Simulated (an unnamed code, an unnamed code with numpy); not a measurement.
# Cu2O (Cuprite): the band gap under zero-point and thermal motion, part 3 of 5

Wanted: the zero-point renormalisation and temperature dependence of the gap of Cu2O (Cuprite). The cell was relaxed beforehand at this level; its volume lies 2.6 % under that of the starting entry.

unnamed code; DFT PBEsol, scalar-relativistic, plane waves, PAW.

So far, gap on the ground-state mesh (eV): step 2 (tighter thresholds) 0.561; step 3 (curvature at the band edges) 0.561.

The database entry behind the starting cell differs from later determinations by our own check (0.1 to 0.3 % short, probably kX units), so it need not match the best structure at ambient conditions.

## Step 6: Reference at rest, 48 atoms

The undisplaced cell with the same mesh and settings, so that errors cancel in the differences.

System of this step: Cu2O (Cuprite). The cell holds 48 atoms: 32 Cu and 16 O. Cell: a = 8.445 Å, b = 8.445 Å, c = 8.445 Å, α = 90.0°, β = 90.0°, γ = 90.0°. It derives from Cu2O, repeated 2×2×2.

Input file input.yaml:

```yaml
crystal:
  lattice:
    - [8.4447055722, 0.0, 0.0]
    - [0.0, 8.4447055722, 0.0]
    - [0.0, 0.0, 8.4447055722]
  atoms:
    - { symbol: Cu, position: [0.125, 0.125, 0.125] }
    - { symbol: Cu, position: [0.625, 0.125, 0.125] }
    - { symbol: Cu, position: [0.125, 0.625, 0.125] }
    - { symbol: Cu, position: [0.625, 0.625, 0.125] }
    - { symbol: Cu, position: [0.125, 0.125, 0.625] }
    - { symbol: Cu, position: [0.625, 0.125, 0.625] }
    - { symbol: Cu, position: [0.125, 0.625, 0.625] }
    - { symbol: Cu, position: [0.625, 0.625, 0.625] }
    - { symbol: Cu, position: [0.125, 0.375, 0.375] }
    - { symbol: Cu, position: [0.625, 0.375, 0.375] }
    - { symbol: Cu, position: [0.125, 0.875, 0.375] }
    - { symbol: Cu, position: [0.625, 0.875, 0.375] }
    - { symbol: Cu, position: [0.125, 0.375, 0.875] }
    - { symbol: Cu, position: [0.625, 0.375, 0.875] }
    - { symbol: Cu, position: [0.125, 0.875, 0.875] }
    - { symbol: Cu, position: [0.625, 0.875, 0.875] }
    - { symbol: Cu, position: [0.375, 0.375, 0.125] }
    - { symbol: Cu, position: [0.875, 0.375, 0.125] }
    - { symbol: Cu, position: [0.375, 0.875, 0.125] }
    - { symbol: Cu, position: [0.875, 0.875, 0.125] }
    - { symbol: Cu, position: [0.375, 0.375, 0.625] }
    - { symbol: Cu, position: [0.875, 0.375, 0.625] }
    - { symbol: Cu, position: [0.375, 0.875, 0.625] }
    - { symbol: Cu, position: [0.875, 0.875, 0.625] }
    - { symbol: Cu, position: [0.375, 0.125, 0.375] }
    - { symbol: Cu, position: [0.875, 0.125, 0.375] }
    - { symbol: Cu, position: [0.375, 0.625, 0.375] }
    - { symbol: Cu, position: [0.875, 0.625, 0.375] }
    - { symbol: Cu, position: [0.375, 0.125, 0.875] }
    - { symbol: Cu, position: [0.875, 0.125, 0.875] }
    - { symbol: Cu, position: [0.375, 0.625, 0.875] }
    - { symbol: Cu, position: [0.875, 0.625, 0.875] }
    - { symbol: O, position: [0.0, 0.0, 0.0] }
    - { symbol: O, position: [0.5, 0.0, 0.0] }
    - { symbol: O, position: [0.0, 0.5, 0.0] }
    - { symbol: O, position: [0.5, 0.5, 0.0] }
    - { symbol: O, position: [0.0, 0.0, 0.5] }
    - { symbol: O, position: [0.5, 0.0, 0.5] }
    - { symbol: O, position: [0.0, 0.5, 0.5] }
    - { symbol: O, position: [0.5, 0.5, 0.5] }
    - { symbol: O, position: [0.25, 0.25, 0.25] }
    - { symbol: O, position: [0.75, 0.25, 0.25] }
    - { symbol: O, position: [0.25, 0.75, 0.25] }
    - { symbol: O, position: [0.75, 0.75, 0.25] }
    - { symbol: O, position: [0.25, 0.25, 0.75] }
    - { symbol: O, position: [0.75, 0.25, 0.75] }
    - { symbol: O, position: [0.25, 0.75, 0.75] }
    - { symbol: O, position: [0.75, 0.75, 0.75] }
kpoints:
  mp_grid: { grid: [2, 2, 2] }
hamiltonian:
  xc: pbesol
scf:
  occupations: { method: gaussian, width: 0.01 }
  n_extra_bands: 12
output:
  stress: true
  eigenvalues: true
  eigenstates: { kpoints: [[0.0, 0.0, 0.0], [0.0, 0.0, 0.0]] }
```

Command:

```bash
$ dft run input.yaml --threads 16 --pin off --max-ram 61440MiB --backend cuda --events-out ev --progress --plain --runs-dir out
```

Numbers of over 12 decimals in the logs are rounded to 6 here.

Output:

```text
[...]
Crystal: 48 atoms, lattice volume = 602.218 Å³
Basis set: ecut = 420 eV, 11753 PW (Γ)
Bands: 364, of which v1, the nominal top of the filled ones, is band 352 counted from 1 (351 counted from 0)
Symmetry: 384 space group operations
[...]
k-points: 4 of 8
[...]
SCF iter   1: F=—  HF=-219791.792494 eV  |F-HF|=—  |Δ(HF+E_count)|=         —  Δρ=1.94e-2  dr2=1.48e0  ethr=1.77e-3  ⟨swp⟩=6.0  Hψ=5340  notcnv=0
[...]
SCF iter   8: F=-219791.436107 eV  HF=-219791.436107 eV  |F-HF|=6.64e-9  |Δ(HF+E_count)|=   2.49e-7  Δρ=3.69e-6  dr2=5.87e-8  ethr=1.42e-11  ⟨swp⟩=7.0  Hψ=6319  notcnv=0
SCF 1 converged in 8 iterations: F = -219791.436107 eV  dr2 = 5.87e-8
[...]
NSCF: frozen V_eff on 2 k-points
SCF converged after 8 iterations
Free energy (F): -219791.436107 eV
[...]
Internal energy: -219791.436107 eV  (E = F + TS)
E sigma→0 (E₀):  -219791.436107 eV
Fermi energy:    11.586653 eV
[...]
```

Elapsed: 2.1 s, on 1 × NVIDIA GB200 with 16 threads of Arm Neoverse V2, shared host; peak memory 1.4 GiB; 3.9 s of CPU time.

This step gave:

| Quantity | Value |
| --- | --- |
| free energy | -219791.4361 eV |
| pressure | 0.1886 GPa |
| energy per atom | -4578.9883 eV |

From the run's Fermi level; bands 1 to 352 are filled. Levels at the listed points:

| k1 | k2 | k3 | band 350 (eV) | band 351 (eV) | band 352 (eV) | band 353 (eV) | band 354 (eV) | band 355 (eV) |
| --- | --- | --- | --- | --- | --- | --- | --- | --- |
| 0 | 0 | 0 | -0.2805 | -0.2805 | -0.2805 | 0.2803 | 0.7644 | 0.7644 |
| 0 | 0 | 0 | -0.2805 | -0.2805 | -0.2805 | 0.2803 | 0.7644 | 0.7644 |

The run ends at a pressure of 0.19 GPa.

## Step 7: Thermal line, sign 1

All modes are displaced at once by their r.m.s. amplitudes at 0 K with random signs.

Input file input.yaml:

```yaml
crystal:
  lattice:
    - [8.4447055722, 0.0, 0.0]
    - [0.0, 8.4447055722, 0.0]
    - [0.0, 0.0, 8.4447055722]
  atoms:
    - { symbol: Cu, position: [0.1206348854, 0.1333933278, 0.1283825469] }
    - { symbol: Cu, position: [0.6171811626, 0.1170669682, 0.1328058865] }
    - { symbol: Cu, position: [0.1290296554, 0.6256229931, 0.1085099777] }
    - { symbol: Cu, position: [0.6201397118, 0.6212610812, 0.1386159546] }
    - { symbol: Cu, position: [0.1166911829, 0.1242800263, 0.6175215326] }
    - { symbol: Cu, position: [0.6188711121, 0.1252880311, 0.6210696819] }
    - { symbol: Cu, position: [0.1219827343, 0.6290944955, 0.6368052816] }
    - { symbol: Cu, position: [0.6221592455, 0.6250473571, 0.6312695584] }
    - { symbol: Cu, position: [0.1334625378, 0.3810548204, 0.3797827163] }
    - { symbol: Cu, position: [0.6250050623, 0.3830614972, 0.3691627794] }
    - { symbol: Cu, position: [0.1180875538, 0.8793736634, 0.3728952578] }
    - { symbol: Cu, position: [0.6263909664, 0.8645193236, 0.3794652431] }
    - { symbol: Cu, position: [0.1195483911, 0.3719723613, 0.8662211321] }
    - { symbol: Cu, position: [0.629425807, 0.373700128, 0.8739213273] }
    - { symbol: Cu, position: [0.1258042835, 0.8626489329, 0.8798391245] }
    - { symbol: Cu, position: [0.632416432, 0.8711398734, 0.8854080522] }
    - { symbol: Cu, position: [0.3806069062, 0.3759407193, 0.1308975843] }
    - { symbol: Cu, position: [0.8866593978, 0.3826636406, 0.1272995349] }
    - { symbol: Cu, position: [0.3732812514, 0.8648972336, 0.1263078251] }
    - { symbol: Cu, position: [0.8759221116, 0.8855401438, 0.1226635001] }
    - { symbol: Cu, position: [0.3660954752, 0.3844087013, 0.6321995664] }
    - { symbol: Cu, position: [0.8880634333, 0.3728506459, 0.6164403054] }
    - { symbol: Cu, position: [0.3651502219, 0.8786847011, 0.6252570815] }
    - { symbol: Cu, position: [0.8765048094, 0.8756139663, 0.6178888771] }
    - { symbol: Cu, position: [0.3755060354, 0.1342259184, 0.3730880769] }
    - { symbol: Cu, position: [0.8687165739, 0.1248047698, 0.3611959477] }
    - { symbol: Cu, position: [0.3654065155, 0.6209312169, 0.3833158903] }
    - { symbol: Cu, position: [0.8771316357, 0.6231317012, 0.373770879] }
    - { symbol: Cu, position: [0.3766782578, 0.1201726132, 0.8720535598] }
    - { symbol: Cu, position: [0.8783409612, 0.1254321527, 0.8708542888] }
    - { symbol: Cu, position: [0.3860962141, 0.6200697037, 0.8763404019] }
    - { symbol: Cu, position: [0.8836025759, 0.6253786023, 0.8683559506] }
    - { symbol: O, position: [0.0007289393, -0.0069052393, 0.0036162317] }
    - { symbol: O, position: [0.5000945212, -0.0097315678, -0.001580968] }
    - { symbol: O, position: [0.0006975588, 0.4952250623, -0.0104978835] }
    - { symbol: O, position: [0.5025165342, 0.4982982155, 0.0086441981] }
    - { symbol: O, position: [0.0008725405, 0.0035050813, 0.4970229942] }
    - { symbol: O, position: [0.4906365845, -0.0124391597, 0.5074700294] }
    - { symbol: O, position: [0.0005916859, 0.5064735767, 0.4908579365] }
    - { symbol: O, position: [0.4956724585, 0.5032688536, 0.5110801896] }
    - { symbol: O, position: [0.255414324, 0.2604837851, 0.2596671138] }
    - { symbol: O, position: [0.7439891388, 0.2592171488, 0.2369401773] }
    - { symbol: O, position: [0.2461644266, 0.7500652151, 0.2485350929] }
    - { symbol: O, position: [0.7518943938, 0.7502475559, 0.2430606338] }
    - { symbol: O, position: [0.2478228313, 0.2407290422, 0.7508506813] }
    - { symbol: O, position: [0.7586971658, 0.2442585318, 0.7417686468] }
    - { symbol: O, position: [0.2530263027, 0.7498815464, 0.7635920284] }
    - { symbol: O, position: [0.7488248749, 0.7544291208, 0.750540506] }
kpoints:
  mp_grid: { grid: [2, 2, 2] }
hamiltonian:
  xc: pbesol
scf:
  occupations: { method: gaussian, width: 0.01 }
  n_extra_bands: 12
output:
  stress: true
  eigenvalues: true
  eigenstates: { kpoints: [[0.0, 0.0, 0.0], [0.0, 0.0, 0.0]] }
```

Output:

```text
[...]
Crystal: 48 atoms, lattice volume = 602.218 Å³
Basis set: ecut = 420 eV, 11753 PW (Γ)
Bands: 364, of which v1, the nominal top of the filled ones, is band 352 counted from 1 (351 counted from 0)
Symmetry: 1 space group operations
[...]
k-points: 8
[...]
SCF iter   1: F=—  HF=-219790.554226 eV  |F-HF|=—  |Δ(HF+E_count)|=         —  Δρ=1.94e-2  dr2=1.48e0  ethr=1.77e-3  ⟨swp⟩=6.0  Hψ=10397  notcnv=0
[...]
SCF iter   6: F=—  HF=-219790.206370 eV  |F-HF|=—  |Δ(HF+E_count)|=   8.10e-3  Δρ=4.91e-4  dr2=8.35e-4  ethr=6.62e-7  ⟨swp⟩=2.0  Hψ=5436  notcnv=0  defer=55
[...]
SCF iter  12: F=—  HF=-219790.199618 eV  |F-HF|=—  |Δ(HF+E_count)|=   1.37e-7  Δρ=8.01e-6  dr2=5.32e-7  ethr=2.71e-10  ⟨swp⟩=2.0  Hψ=4416  notcnv=0  defer=55
[...]
SCF iter  14: F=-219790.199618 eV  HF=-219790.199618 eV  |F-HF|=6.58e-8  |Δ(HF+E_count)|=   1.34e-7  Δρ=3.21e-6  dr2=9.34e-8  ethr=1.42e-11  ⟨swp⟩=6.0  Hψ=12514  notcnv=0
SCF 1 converged in 14 iterations: F = -219790.199618 eV  dr2 = 9.34e-8
[...]
SCF converged after 14 iterations
Free energy (F): -219790.199618 eV
[...]
Internal energy: -219790.199618 eV  (E = F + TS)
E sigma→0 (E₀):  -219790.199618 eV
Fermi energy:    11.559113 eV
[...]
```

The job ended after 2.6 s (1 × NVIDIA GB200 with 16 threads; peak memory 1.4 GiB).

This step gave:

| Item | Value |
| --- | --- |
| free energy | -219790.1996 eV |
| pressure | 0.8370 GPa |
| energy per atom | -4578.9625 eV |

From the run's Fermi level; bands 1 to 352 are filled. Levels at the listed points:

| k1 | k2 | k3 | band 350 (eV) | band 351 (eV) | band 352 (eV) | band 353 (eV) | band 354 (eV) | band 355 (eV) |
| --- | --- | --- | --- | --- | --- | --- | --- | --- |
| 0 | 0 | 0 | -0.2784 | -0.2708 | -0.2651 | 0.2651 | 0.7864 | 0.8072 |
| 0 | 0 | 0 | -0.2784 | -0.2708 | -0.2651 | 0.2651 | 0.7864 | 0.8072 |

The run ends at a pressure of 0.84 GPa.

## Step 8: Displaced supercell, sign -1

The mirror configuration, which cancels the odd orders.

Input file input.yaml:

```yaml
crystal:
  lattice:
    - [8.4447055722, 0.0, 0.0]
    - [0.0, 8.4447055722, 0.0]
    - [0.0, 0.0, 8.4447055722]
  atoms:
    - { symbol: Cu, position: [0.1293651146, 0.1166066722, 0.1216174531] }
    - { symbol: Cu, position: [0.6328188374, 0.1329330318, 0.1171941135] }
    - { symbol: Cu, position: [0.1209703446, 0.6243770069, 0.1414900223] }
    - { symbol: Cu, position: [0.6298602882, 0.6287389188, 0.1113840454] }
    - { symbol: Cu, position: [0.1333088171, 0.1257199737, 0.6324784674] }
    - { symbol: Cu, position: [0.6311288879, 0.1247119689, 0.6289303181] }
    - { symbol: Cu, position: [0.1280172657, 0.6209055045, 0.6131947184] }
    - { symbol: Cu, position: [0.6278407545, 0.6249526429, 0.6187304416] }
    - { symbol: Cu, position: [0.1165374622, 0.3689451796, 0.3702172837] }
    - { symbol: Cu, position: [0.6249949377, 0.3669385028, 0.3808372206] }
    - { symbol: Cu, position: [0.1319124462, 0.8706263366, 0.3771047422] }
    - { symbol: Cu, position: [0.6236090336, 0.8854806764, 0.3705347569] }
    - { symbol: Cu, position: [0.1304516089, 0.3780276387, 0.8837788679] }
    - { symbol: Cu, position: [0.620574193, 0.376299872, 0.8760786727] }
    - { symbol: Cu, position: [0.1241957165, 0.8873510671, 0.8701608755] }
    - { symbol: Cu, position: [0.617583568, 0.8788601266, 0.8645919478] }
    - { symbol: Cu, position: [0.3693930938, 0.3740592807, 0.1191024157] }
    - { symbol: Cu, position: [0.8633406022, 0.3673363594, 0.1227004651] }
    - { symbol: Cu, position: [0.3767187486, 0.8851027664, 0.1236921749] }
    - { symbol: Cu, position: [0.8740778884, 0.8644598562, 0.1273364999] }
    - { symbol: Cu, position: [0.3839045248, 0.3655912987, 0.6178004336] }
    - { symbol: Cu, position: [0.8619365667, 0.3771493541, 0.6335596946] }
    - { symbol: Cu, position: [0.3848497781, 0.8713152989, 0.6247429185] }
    - { symbol: Cu, position: [0.8734951906, 0.8743860337, 0.6321111229] }
    - { symbol: Cu, position: [0.3744939646, 0.1157740816, 0.3769119231] }
    - { symbol: Cu, position: [0.8812834261, 0.1251952302, 0.3888040523] }
    - { symbol: Cu, position: [0.3845934845, 0.6290687831, 0.3666841097] }
    - { symbol: Cu, position: [0.8728683643, 0.6268682988, 0.376229121] }
    - { symbol: Cu, position: [0.3733217422, 0.1298273868, 0.8779464402] }
    - { symbol: Cu, position: [0.8716590388, 0.1245678473, 0.8791457112] }
    - { symbol: Cu, position: [0.3639037859, 0.6299302963, 0.8736595981] }
    - { symbol: Cu, position: [0.8663974241, 0.6246213977, 0.8816440494] }
    - { symbol: O, position: [-0.0007289393, 0.0069052393, -0.0036162317] }
    - { symbol: O, position: [0.4999054788, 0.0097315678, 0.001580968] }
    - { symbol: O, position: [-0.0006975588, 0.5047749377, 0.0104978835] }
    - { symbol: O, position: [0.4974834658, 0.5017017845, -0.0086441981] }
    - { symbol: O, position: [-0.0008725405, -0.0035050813, 0.5029770058] }
    - { symbol: O, position: [0.5093634155, 0.0124391597, 0.4925299706] }
    - { symbol: O, position: [-0.0005916859, 0.4935264233, 0.5091420635] }
    - { symbol: O, position: [0.5043275415, 0.4967311464, 0.4889198104] }
    - { symbol: O, position: [0.244585676, 0.2395162149, 0.2403328862] }
    - { symbol: O, position: [0.7560108612, 0.2407828512, 0.2630598227] }
    - { symbol: O, position: [0.2538355734, 0.7499347849, 0.2514649071] }
    - { symbol: O, position: [0.7481056062, 0.7497524441, 0.2569393662] }
    - { symbol: O, position: [0.2521771687, 0.2592709578, 0.7491493187] }
    - { symbol: O, position: [0.7413028342, 0.2557414682, 0.7582313532] }
    - { symbol: O, position: [0.2469736973, 0.7501184536, 0.7364079716] }
    - { symbol: O, position: [0.7511751251, 0.7455708792, 0.749459494] }
kpoints:
  mp_grid: { grid: [2, 2, 2] }
hamiltonian:
  xc: pbesol
scf:
  occupations: { method: gaussian, width: 0.01 }
  n_extra_bands: 12
output:
  stress: true
  eigenvalues: true
  eigenstates: { kpoints: [[0.0, 0.0, 0.0], [0.0, 0.0, 0.0]] }
```

Output:

```text
[...]
Crystal: 48 atoms, lattice volume = 602.218 Å³
Basis set: ecut = 420 eV, 11753 PW (Γ)
Bands: 364, of which v1, the nominal top of the filled ones, is band 352 counted from 1 (351 counted from 0)
Symmetry: 1 space group operations
[...]
k-points: 8
[...]
SCF 1 converged in 15 iterations: F = -219790.282469 eV  dr2 = 5.49e-8
[...]
SCF converged after 15 iterations
Free energy (F): -219790.282469 eV
[...]
Internal energy: -219790.282469 eV  (E = F + TS)
E sigma→0 (E₀):  -219790.282469 eV
Fermi energy:    11.557456 eV
[...]
```

The job ended after 2.6 s (1 × NVIDIA GB200 with 16 threads; peak memory 1.4 GiB).

Numbers from this step:

```yaml
free_energy: -219790.2825 eV
pressure: 0.7787 GPa
energy_per_atom: -4578.9642 eV
```

From the run's Fermi level; bands 1 to 352 are filled. Levels at the listed points:

| k1 | k2 | k3 | band 350 (eV) | band 351 (eV) | band 352 (eV) | band 353 (eV) | band 354 (eV) | band 355 (eV) |
| --- | --- | --- | --- | --- | --- | --- | --- | --- |
| 0 | 0 | 0 | -0.2752 | -0.2698 | -0.2645 | 0.2645 | 0.7905 | 0.8058 |
| 0 | 0 | 0 | -0.2752 | -0.2698 | -0.2645 | 0.2645 | 0.7905 | 0.8058 |

The run ends at a pressure of 0.78 GPa.

## Step 9: The gap's renormalisation, supercell 2×2×2

Each thermal configuration displaces all atoms of the supercell along all modes at once, with r.m.s. amplitudes and random signs, and is paired with its mirror image. A pair's edges are averaged and taken against the cell at rest. The pairs give the spread. Only the first pair of displaced runs is shown.

This step: DFT PBEsol, scalar-relativistic, plane waves, PAW (unnamed code with numpy post-processing).

This step gave:

| Item | Value |
| --- | --- |
| gap at rest | 0.5608 eV |
| modes left out | 0 |
| atoms | 48 |
| zero point renormalisation | -26.6 meV |
| Fröhlich term left out | -15.8 meV at 0 K: isotropic Froehlich term of the waves longer than the supercell, not in the shifts above |

Fixed cell; edges from the mean electrostatic potential; means over the degenerate sets; no Froehlich term for waves longer than the supercell. Renormalisation, by row:

| T (K) | pairs of lines | gap shift (meV) | standard error (meV) | valence edge (meV) | conduction edge (meV) | potential energy (meV/atom) | harmonic value (meV/atom) | pressure change (GPa) |
| --- | --- | --- | --- | --- | --- | --- | --- | --- |
| 0 | 4 | -26.6 | 1.2 | -24.7 | -51.4 | 24.8 | 25.08 | 0.51 |
| 300 | 4 | -89.7 | 6 | -110.8 | -200.5 | 48.17 | 46.62 | -0.08 |
| 600 | 4 | -160.8 | 12.6 | -191.9 | -352.8 | 92.48 | 80.64 | 0.02 |

Electron-phonon part at fixed cell. Table of gap by temperature:

| temperature (K) | gap (eV) |
| --- | --- |
| 0 | 0.534 |
| 300 | 0.471 |
| 600 | 0.4 |

## Step 10: Phonons, k-mesh 9×9×9, q mesh 3×3×3

This step: DFT PBEsol, scalar-relativistic, plane waves, PAW (unnamed code).

System of this step: Cu2O (Cuprite). Symmetry: Pn-3m, No. 224, cubic system. The conventional cell has a = 4.222 Å, b = 4.222 Å, c = 4.222 Å, α = 90.00°, β = 90.00°, γ = 90.00°. Nearest to Cu lie 2 O at 1.83 Å. Nearest to O lie 4 Cu at 1.83 Å. Farther neighbours and most contacts between anions are not listed.

Input file input.yaml:

```yaml
crystal:
  lattice:
    - [4.2223527861, 0.0, 0.0]
    - [0.0, 4.2223527861, 0.0]
    - [0.0, 0.0, 4.2223527861]
  atoms:
    - { symbol: Cu, position: [0.25, 0.25, 0.25] }
    - { symbol: Cu, position: [0.25, 0.75, 0.75] }
    - { symbol: Cu, position: [0.75, 0.75, 0.25] }
    - { symbol: Cu, position: [0.75, 0.25, 0.75] }
    - { symbol: O, position: [0.0, 0.0, 0.0] }
    - { symbol: O, position: [0.5, 0.5, 0.5] }
kpoints:
  mp_grid: { grid: [9, 9, 9] }
hamiltonian:
  xc: pbesol
scf:
  occupations: { method: fixed }
output:
  eigenvalues: true
phonons:
  method: dfpt
  qmesh: [3, 3, 3]
  temperatures: { t_max: 1000, t_step: 50 }
  qpath:
    path:
      - [[0.0, 0.0, 0.0], [0.0, 0.5, 0.0], [0.5, 0.5, 0.0], [0.0, 0.0, 0.0], [0.5, 0.5, 0.5], [0.0, 0.5, 0.0]]
      - [[0.5, 0.5, 0.0], [0.5, 0.5, 0.5]]
    npoints: 10
```

Output:

```text
[...]
Crystal: 6 atoms, lattice volume = 75.277 Å³
Basis set: ecut = 420 eV, 1419 PW (Γ), exchange–correlation on 60×60×60 points (8 copies of the dense FFT grid, shifted against one another)
Bands: 53, of which v1, the nominal top of the filled ones, is band 44 counted from 1 (43 counted from 0)
Symmetry: 48 space group operations
k-points: 35 of 729
[...]
optical modes at Γ + LO–TO along q̂ = [0.0000, 1.0000, 0.0000]:
      ω (cm⁻¹)  modes    IR ((D/Å)²/amu)
[...]
optical modes at Γ + LO–TO along q̂ = [0.0000, 0.0000, 1.0000]:
      ω (cm⁻¹)  modes    IR ((D/Å)²/amu)
[...]
359.07      1             0.0000
        532.38      3             0.0000
        651.73      2            18.3957
        671.96      1             9.2261
--- Phonons (arbitrary-q DFPT): 4 irreducible q on the 3×3×3 mesh ---
[...]
interpolated dispersion: 63 rows × 18 modes
[...]
[key lines of the parts left out:]
SCF converged after 12 iterations
```

It took 15 s on 1 × NVIDIA GB200 with 16 threads; peak memory 2.5 GiB; 69 s of CPU time.

[end of part 3 of 5]

[Launcher and loader lines and one remark on files are left out of these logs.]

[Logs are printed without paths, hosts, clocks, repeated set-up lines and the standing remarks that a program may print on its own settings, such as how far it seeks lower states.]

[Hosts, paths, dates, database ids (printed as entryN), source tags and the programs' standing remarks are cut or masked in the printed files.]
